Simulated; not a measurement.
# Collinear magnetic orders of GdMg3

A self-consistent run ends on one state, which hangs on the start. Several orders of GdMg3 are therefore started and their energies compared.

Program: an electronic-structure code. Level of theory: PBE with U = 6 eV on Gd f; plane-wave spin-polarised DFT, collinear, default PAW files, self-consistent single point. Results are calculated unless marked as measured.

Most raw output is cut from this account.

In doubt: couplings from runs with rigid moments are approximate, which bears on exchange couplings and what follows from them.

## Step 1: Set-up

It takes space group Fm-3m (No. 225, cubic). The conventional cell has a = 7.310 Å, b = 7.310 Å, c = 7.310 Å, α = 90.00°, β = 90.00°, γ = 90.00°. Nearest to Gd lie 8 Mg at 3.17 Å. Mg has 8 Mg at 3.17 Å nearest. Mg has 4 Gd at 3.17 Å and 4 Mg at 3.17 Å nearest. Farther neighbours are not listed.

## Step 2: Order 1, typed as ferro +

The first start has every moment pointing the same way.

The input, input.yaml:

```yaml
crystal:
  lattice:
    - [0.0, 3.655, 3.655]
    - [3.655, 0.0, 3.655]
    - [3.655, 3.655, 0.0]
  atoms:
    - { symbol: Gd, position: [0.0, 0.0, 0.0], spin: 7.0 }
    - { symbol: Mg, position: [0.5, 0.5, 0.5] }
    - { symbol: Mg, position: [0.25, 0.25, 0.25] }
    - { symbol: Mg, position: [0.75, 0.75, 0.75] }
magnetization:
  spin_polarized: true
kpoints:
  mp_grid: { grid: [10, 10, 10] }
hamiltonian:
  xc: pbe
  hubbard: { sites: [{ species: Gd, l: f, u_eff: 6.0 }] }
scf:
  occupations: { method: fermi_dirac, width: 0.1 }
checkpoint:
  write: ground.run
  compress: false
  write_wavefunctions: false
  write_every: 100000
```

Launch:

```console
> dft run input.yaml --threads 2 --pin off --max-ram 5120MiB --backend cpu --events-out ev --progress --plain --runs-dir out
```

It took 11 s on 2 threads of Arm Neoverse V2, shared host; peak memory 0.58 GiB.

Site moment by atom:

| atom | site moment (μB) |
| --- | --- |
| Gd1 | 7.20 |
| Mg2 | -0.03 |
| Mg3 | 0.01 |
| Mg4 | 0.01 |

The run ends ferromagnetic, with moments up to 7.20 μB.

## Step 3: Start 2: antiferro q=(0,1/2,1/2) +−

Wavevectors q are in fractions of the reciprocal vectors of the first cell as typed.

Opposed moments come next; the k mesh has the same density, so that energies compare.

This order needs a doubled cell of 8 atoms.

input.yaml, the sections that differ from step 2:

```yaml
crystal:
  lattice:
    - [0.0, 3.655, 3.655]
    - [7.31, 0.0, 7.31]
    - [7.31, 3.655, 3.655]
  atoms:
    - { symbol: Gd, position: [0.0, 0.0, 0.0], spin: 7.0 }
    - { symbol: Gd, position: [0.0, 0.5, 0.0], spin: -7.0 }
    - { symbol: Mg, position: [0.5, 0.0, 0.5] }
    - { symbol: Mg, position: [0.5, 0.5, 0.5] }
    - { symbol: Mg, position: [0.25, 0.0, 0.25] }
    - { symbol: Mg, position: [0.25, 0.5, 0.25] }
    - { symbol: Mg, position: [0.75, 0.0, 0.75] }
    - { symbol: Mg, position: [0.75, 0.5, 0.75] }
kpoints:
  mp_grid: { grid: [10, 5, 10] }
output:
  write_density: true
  write_potential: true
  elf: true
  volumetric_format: npy
# magnetization, hamiltonian, scf, checkpoint: as in step 2
```

The job ended after 48 s (2 threads; peak memory 1.4 GiB).

Site moment by atom:

| atom | site moment (μB) |
| --- | --- |
| Gd1 | 7.28 |
| Gd2 | -7.28 |
| Mg3 | 0.00 |
| Mg4 | 0.00 |
| Mg5 | 0.00 |
| Mg6 | 0.00 |
| Mg7 | 0.00 |
| Mg8 | 0.00 |

The run ends antiferromagnetic, with moments up to 7.28 μB, 6.02 meV an atom below the first run in free energy.

## Step 4: Order 3, typed as antiferro q=(0,0,1/2) +−

The density is converged from the given moments; the state reached depends on that start.

The cell is doubled to 8 atoms to hold this order.

This run holds the same structure in another cell (b 10.338 → 5.169 Å, c 8.953 → 10.338 Å, α 30.0 → 60.0°, β 54.7 → 60.0°).

input.yaml, the sections that differ from step 3:

```yaml
crystal:
  lattice:
    - [0.0, 3.655, 3.655]
    - [3.655, 0.0, 3.655]
    - [7.31, 7.31, 0.0]
  atoms:
    - { symbol: Gd, position: [0.0, 0.0, 0.0], spin: 7.0 }
    - { symbol: Gd, position: [0.0, 0.0, 0.5], spin: -7.0 }
    - { symbol: Mg, position: [0.5, 0.5, 0.25] }
    - { symbol: Mg, position: [0.5, 0.5, 0.75] }
    - { symbol: Mg, position: [0.25, 0.25, 0.125] }
    - { symbol: Mg, position: [0.25, 0.25, 0.625] }
    - { symbol: Mg, position: [0.75, 0.75, 0.375] }
    - { symbol: Mg, position: [0.75, 0.75, 0.875] }
kpoints:
  mp_grid: { grid: [10, 10, 5] }
# magnetization, hamiltonian, scf, checkpoint: as in step 3
# output: removed
```

The job ended after 39 s (2 threads; peak memory 1.3 GiB; 77 s of CPU time).

Site moment by atom:

| atom | site moment (μB) |
| --- | --- |
| Gd1 | 7.30 |
| Gd2 | -7.30 |
| Mg3 | 0.00 |
| Mg4 | 0.00 |
| Mg5 | 0.01 |
| Mg6 | -0.01 |
| Mg7 | -0.01 |
| Mg8 | 0.01 |

The run ends antiferromagnetic, with moments up to 7.30 μB, 7.68 meV an atom below the first run in free energy.

## Step 5: Ranking

Lowest of the starts tried; no proof of the ground state. Ranking, by row:

| typed order | final state | order kept | energy over the lowest (meV an atom) | energy (meV a magnetic atom) | largest moment (μB) | net moment (μB a cell) | atoms |
| --- | --- | --- | --- | --- | --- | --- | --- |
| antiferro q=(0,0,1/2) +- | antiferromagnetic | yes | 0 | 0 | 7.297 | 0 | 8 |
| antiferro q=(0,1/2,1/2) +- | antiferromagnetic | yes | 1.658 | 6.632 | 7.275 | 0 | 8 |
| ferro + | ferromagnetic | yes | 7.679 | 30.72 | 7.195 | 7.379 | 4 |

## Step 6: Against a Heisenberg model

Couplings from a run on the lowest state (rigid moments), the nearest shells, then any above a tenth of the largest J:

| pair | distance (Å) | mean J (meV) | range within the shell (meV) |
| --- | --- | --- | --- |
| Gd–Gd | 5.17 | -1.39 | 0.52 |
| Gd–Gd | 7.31 | -0.647 | 0 |
| Gd–Gd | 8.95 | 0.201 | 0.047 |

With E = −Σ J e·e over ordered pairs, summed pair by pair out to 10.34 Å, the orders cost (meV a magnetic atom):

| typed order | self-consistent | from the couplings |
| --- | --- | --- |
| antiferro q=(0,0,1/2) +- | 0.0 | 0.0 |
| antiferro q=(0,1/2,1/2) +- | 6.6 | 7.0 |
| ferro + | 30.7 | 22.9 |

## Step 7: Outcome

```
lowest state found                : antiferromagnetic (typed antiferro q=(0,0,1/2) +−)
largest site moment in that state : 7.30 μB
net moment a cell in that state   : 0 μB
next state                        : antiferromagnetic, 6.63 meV a magnetic atom higher
```

Of the runs that finished, the antiferromagnetic state from the start «antiferro q=(0,0,1/2) +−» lies lowest, with moments up to 7.30 μB, 6.6 meV a magnetic atom below the next, another antiferromagnetic state. The moments on Gd change by no more than 2 % between the orders, so they keep their size. The couplings rank the orders as the self-consistent runs do; the largest miss is 7.85 meV, on an order at 30.7 meV. These are free energies at a smearing of 0.1 eV; extrapolated to zero width the step to the next state is 7.67 meV a magnetic atom.

To bear in mind: Only free energies at a smearing of 0.1 eV are compared; with states at the Fermi level the differences shift at zero width. Only 3 distinct end states were reached, which is no proof of the ground state: further patterns and wavevectors are not in the ranking. The cell is a database entry; whether it is the phase that this substance takes at low temperature was not checked, so the results belong to this structure alone. The 4f shell is half filled, so it carries no orbital moment to first order.

[Logs and program files are shortened in this print: banners, set-up blocks, solver, clock and traceback lines can be left out without a mark of their own.]

[Logs are printed without paths, hosts, clocks, repeated set-up lines and the standing remarks that a program may print on its own settings, such as how far it seeks lower states.]

[Hosts, paths, dates, database ids (printed as entryN), source tags and the programs' standing remarks are cut or masked in the printed files.]

[Where a cell is said to come from a database of computed structures, the database is the Materials Project.]
